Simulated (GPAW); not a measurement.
An input for GPAW 26.7.0 (RbH (Fm-3m)):

```python
import json
import numpy as np
from gpaw.mpi import world
from gpaw.response.g0w0 import G0W0

gw = G0W0('full.gpw',
    filename='gw',
    kpts=[0, 15],
    bands=(3, 7),
    ecut=75,
    nbands=81,
    integrate_gamma='WS',
    ppa=True)
gw.calculate()
res = {mode: {k: v for k, v in r.items() if k != 'sigma_eskwn'}
       for mode, r in gw.all_results.items()}

if world.rank == 0:
    with open('result.json', 'w') as f:
        json.dump(res, f, default=lambda x: x.tolist())
```

The database entry behind the starting cell differs from later determinations by our own check (0.1 to 0.3 % short, probably kX units), so it need not match the best structure at ambient conditions.

```sh
mpirun -n 4 gpaw python run.py
```

The stored states that it reads are on a 6×6×6 mesh. It takes space group Fm-3m (No. 225, cubic). The conventional cell has a = 6.037 Å, b = 6.037 Å, c = 6.037 Å, α = 90.00°, β = 90.00°, γ = 90.00°. Rb has 6 H at 3.02 Å nearest. H has 6 Rb at 3.02 Å nearest. Farther neighbours are not listed.

**Question.** Estimate wall time and host memory on 4 MPI ranks of Arm Neoverse V2, shared host.

It took 51 s; on shared hardware allow 26 s to 1.7 min. Peak host memory was 1.2 GiB.

The screening grows as filled bands × empty bands × pairs of k points, times the square of the screening basis for the matrix.

[Paths, hosts, dates, memory and timing lines, banners, echoed tables and standing remarks are left out of the program output.]

[Logs are printed without paths, hosts, clocks, repeated set-up lines and the standing remarks that a program may print on its own settings, such as how far it seeks lower states.]

[Runs of the session that timed out or met a known fault of the program may be left out.]

[Hosts, paths, dates, database ids (printed as entryN), source tags and the programs' standing remarks are cut or masked in the printed files.]
